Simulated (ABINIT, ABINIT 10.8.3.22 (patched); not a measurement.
## A GW run on KBr (Pm-3m) in ABINIT, with inputs changed

A base run on KBr (Pm-3m), then changed inputs.

Program: ABINIT 10.8.3.22 (patched build). Level of theory: LDA and many-body steps on it, plane waves. Results are calculated unless marked as measured.

Report form: the programs' logs are mostly left out.

**1. The structure**

The structure is cubic, space group Pm-3m (No. 221). Conventional cell: a = 4.043 Å, b = 4.043 Å, c = 4.043 Å, α = 90.00°, β = 90.00°, γ = 90.00°. Nearest to K lie 8 Br at 3.50 Å. Nearest to Br lie 8 K at 3.50 Å. Farther neighbours and most contacts between anions are not listed.

The cell and positions are those that the Materials Project relaxed with its own functionals (PBE, PBE+U or r2SCAN), kept fixed. This is not the form that KBr usually takes at ambient conditions.

**2. Screening, 2×2×2 mesh, 30 bands, screening to 87.1 eV**

This step: ABINIT 10.8.3.22 (patched build); RPA screening on LDA, plane waves, norm-conserving pseudopotentials.

The RPA dielectric matrix is built and inverted for each q.

Contents of run.abi:

```
acell 3*1.0 Angstrom
rprim 
  4.043499000000 0.000000000000 0.000000000000
  0.000000000000 4.043499000000 0.000000000000
  0.000000000000 0.000000000000 4.043499000000
ntypat 2
znucl 19 35
natom 2
typat 1 2
xred 
  0.000000000000 0.000000000000 0.000000000000
  0.500000000000 0.500000000000 0.500000000000
pp_dirpath "pseudos"
pseudos "K.upf, Br.upf"
ecut 32
ngkpt 2 2 2
nshiftk 1
shiftk 0 0 0
kptopt 1
chksymbreak 0
istwfk *1
occopt 1
irdwfk 1
optdriver 3
nband 30
ecuteps 3.2
inclvkb 2
awtr 1
symchi 1
indata_prefix "in"
outdata_prefix "out"
tmpdata_prefix "tmp"
```

Started as:

```sh
$ abinit run.abi > log
```

Run time: 2.7 s. Hardware: 1 MPI rank of Arm Neoverse V2, shared host; peak memory 0.11 GiB.

Numbers from this step:

```
ε∞ with local fields, on this mesh, along the program's q direction : 3.598
the same without local fields                                       : 4.240
plasma frequency                                                    : 18.27 eV
plane waves in the screening matrix                                 : 123
```

Local fields lower ε∞ by 15 %. On a Γ-centred mesh this coarse the value itself is usually too large, while a short band sum pulls it down.

**3. Base**

The self-energy is evaluated for the states that the input lists, and the levels follow from it, in one-shot runs by the linearised quasiparticle equation.

This step: G0W0 on LDA, plane waves, norm-conserving pseudopotentials.

run.abi: that of step 2 with these lines changed.

```diff
@@ -23,8 +23,17 @@
 irdwfk 1
-optdriver 3
+optdriver 4
 nband 30
+gwcalctyp 0
+ecutsigx 32
+symsigma 1
+nkptgw 2
+kptgw 
+  0.5000000000 0.5000000000 0.0000000000
+  0.0000000000 0.0000000000 0.0000000000
+bdgw 
+  6 10
+  6 11
 ecuteps 3.2
-inclvkb 2
-awtr 1
-symchi 1
+irdscr 1
+ppmodel 1
 indata_prefix "in"
```

Started as:

```sh
$ abinit run.abi > log
```

Wall time 3 s (1 MPI rank); peak memory 0.14 GiB.

Numbers from this step:

```
G0W0 gap on the points computed              : 5.734 eV
starting gap on the mesh                     : 3.473 eV
k of the valence top                         : 0.5, 0.5, 0
k of the conduction bottom                   : 0, 0, 0
Z at the valence top                         : 0.815
Z at the conduction bottom                   : 0.851
least direct G0W0 gap on the computed points : 6.048 eV
```

The gap on the mesh goes from 3.47 eV to 5.73 eV, a correction of +2.26 eV.

**4. Fewer bands in the self-energy**

run.abi: that of step 3 with these lines changed.

```diff
@@ -24,3 +24,3 @@
 optdriver 4
-nband 30
+nband 14
 gwcalctyp 0
```

Started as:

```sh
$ abinit run.abi > log
```

Run time: 2.4 s. Hardware: 1 MPI rank; peak memory 0.13 GiB.

Numbers from this step:

```
G0W0 gap on the points computed              : 5.566 eV
starting gap on the mesh                     : 3.473 eV
k of the valence top                         : 0.5, 0.5, 0
k of the conduction bottom                   : 0, 0, 0
Z at the valence top                         : 0.827
Z at the conduction bottom                   : 0.861
least direct G0W0 gap on the computed points : 5.871 eV
```

**5. Smaller part of the screening matrix**

run.abi: that of step 4 with these lines changed.

```diff
@@ -24,3 +24,3 @@
 optdriver 4
-nband 14
+nband 30
 gwcalctyp 0
@@ -35,3 +35,3 @@
   6 11
-ecuteps 3.2
+ecuteps 1.6
 irdscr 1
```

Started as:

```sh
$ abinit run.abi > log
```

Elapsed: 2.1 s, on 1 MPI rank; peak memory 0.13 GiB.

This step gave:

```
G0W0 gap on the points computed              : 5.74 eV
starting gap on the mesh                     : 3.473 eV
k of the valence top                         : 0.5, 0.5, 0
k of the conduction bottom                   : 0, 0, 0
Z at the valence top                         : 0.824
Z at the conduction bottom                   : 0.852
least direct G0W0 gap on the computed points : 6.061 eV
```

**6. Scissors in G**

run.abi: that of step 5 with these lines changed.

```diff
@@ -35,5 +35,6 @@
   6 11
-ecuteps 1.6
+ecuteps 3.2
 irdscr 1
 ppmodel 1
+mbpt_sciss 1.0 eV
 indata_prefix "in"
```

Started as:

```sh
$ abinit run.abi > log
```

It took 3 s on 1 MPI rank; peak memory 0.14 GiB.

Numbers from this step:

```yaml
g0w0_gap_on_the_points_computed: 5.851 eV
starting_gap_on_the_mesh: 3.473 eV
k_of_the_valence_top: 0.5, 0.5, 0
k_of_the_conduction_bottom: 0, 0, 0
z_at_the_valence_top: 0.816
z_at_the_conduction_bottom: 0.851
least_direct_g0w0_gap_on_the_computed_points: 6.165 eV
```

**7. Broadening of the poles**

run.abi: that of step 6 with these lines changed.

```diff
@@ -38,3 +38,3 @@
 ppmodel 1
-mbpt_sciss 1.0 eV
+zcut 0.01 eV
 indata_prefix "in"
```

Started as:

```sh
$ abinit run.abi > log
```

Run time: 2.9 s. Hardware: 1 MPI rank; peak memory 0.14 GiB.

Numbers from this step:

```
G0W0 gap on the points computed              : 5.734 eV
starting gap on the mesh                     : 3.473 eV
k of the valence top                         : 0.5, 0.5, 0
k of the conduction bottom                   : 0, 0, 0
least direct G0W0 gap on the computed points : 6.048 eV
```

Against G0W0 in ABINIT (2×2×2 mesh, 30 bands, screening to 87.1 eV, Godby-Needs plasmon pole), the gap moves by +0.000 eV.

**8. Point off the mesh**

run.abi: that of step 7 with these lines changed.

```diff
@@ -28,9 +28,7 @@
 symsigma 1
-nkptgw 2
+nkptgw 1
 kptgw 
-  0.5000000000 0.5000000000 0.0000000000
-  0.0000000000 0.0000000000 0.0000000000
+  0.137 0.291 0
 bdgw 
-  6 10
-  6 11
+  8 9
 ecuteps 3.2
@@ -38,3 +36,2 @@
 ppmodel 1
-zcut 0.01 eV
 indata_prefix "in"
```

Started as:

```sh
$ abinit run.abi > log
```

The job ended after 1.2 s (1 MPI rank; peak memory 0.05 GiB).

The run stopped with an error after 1.2 s.

The program's words: k-point [ 1.3700E-01,  2.9100E-01,  0.0000E+00]  not in the list of k points treated in the preparatory SCF run. Change kptgw, or shiftk of previous run.

The fault put into this input: point off the mesh.

**9. More bands than the file holds**

run.abi: that of step 8 with these lines changed.

```diff
@@ -24,3 +24,3 @@
 optdriver 4
-nband 30
+nband 90
 gwcalctyp 0
@@ -28,7 +28,9 @@
 symsigma 1
-nkptgw 1
+nkptgw 2
 kptgw 
-  0.137 0.291 0
+  0.5000000000 0.5000000000 0.0000000000
+  0.0000000000 0.0000000000 0.0000000000
 bdgw 
-  8 9
+  6 10
+  6 11
 ecuteps 3.2
```

Started as:

```sh
$ abinit run.abi > log
```

Run time: 1.2 s. Hardware: 1 MPI rank; peak memory 0.05 GiB.

The run stopped with an error after 1.2 s.

The program's words: Number of bands stored WFK file is less than required. WFK mband: 34, self-energy nband: 90

The fault put into this input: more bands than the file holds.

**10. Side by side**

Times are wall times on 1 MPI rank of Arm Neoverse V2, shared host, good to a factor of about two. A run's time includes the screening step that it read.

```csv
run,mesh,bands,screening cutoff (eV),DFT gap (eV),gap on the mesh (eV),direct (eV),ε∞ used,time
base,2×2×2,30,87.1,3.473,5.734,6.048,3.60,5.7 s
fewer bands in the self-energy,2×2×2,14,87.1,3.473,5.566,5.871,3.60,5.1 s
smaller part of the screening matrix,2×2×2,30,43.5,3.473,5.740,6.061,3.60,4.8 s
scissors in G,2×2×2,30,87.1,3.473,5.851,6.165,3.60,5.7 s
broadening of the poles,2×2×2,30,87.1,3.473,5.734,6.048,3.60,5.7 s
```

**11. Results**

| Quantity | Value |
| --- | --- |
| base | 5.734 eV |
| fewer bands in the self-energy | 5.566 eV |
| smaller part of the screening matrix | 5.740 eV |
| scissors in G | 5.851 eV |
| broadening of the poles | 5.734 eV |
| known limits | not at the basis limit; no spin-orbit coupling; coarse k mesh |

What this shows: Fewer bands in the self-energy: −0.168 eV against base (keys changed: nband). Smaller part of the screening matrix: +0.006 eV against base (keys changed: ecuteps). Scissors in G: +0.117 eV against base (keys changed: mbpt_sciss). Broadening of the poles: no change against base (keys changed: zcut). Bands and cutoff are finite, so the gap is not at the basis limit. The miss can reach some tenths of an eV and take either sign; the mesh is an error of its own. In the G0W0 runs levels were corrected at 2 k points alone, so a gap called «on the mesh» is the least over those, and an edge elsewhere would be missed. The 2×2×2 mesh is coarse for this cell, which bears on the long-range parts of exchange and screening. The many-body steps are scalar-relativistic: spin-orbit coupling is not in them.

[Paths, hosts, dates, memory and timing lines, banners, echoed tables and standing remarks are left out of the program output.]

[Logs are printed without paths, hosts, clocks, repeated set-up lines and the standing remarks that a program may print on its own settings, such as how far it seeks lower states.]

[Runs of the session that timed out or met a known fault of the program may be left out.]

[Hosts, paths, dates, database ids (printed as entryN), source tags and the programs' standing remarks are cut or masked in the printed files.]

[G0W0 gaps are taken among the corrected bands and points alone; a level outside them can change the order at an edge.]

[Where the unnamed code stands beside ABINIT at settings called matched, ABINIT's density can come from a denser mesh and the files from another edition; pairs whose starting gaps differed by over 0.03 eV were left out, so agreement reads better than it is.]
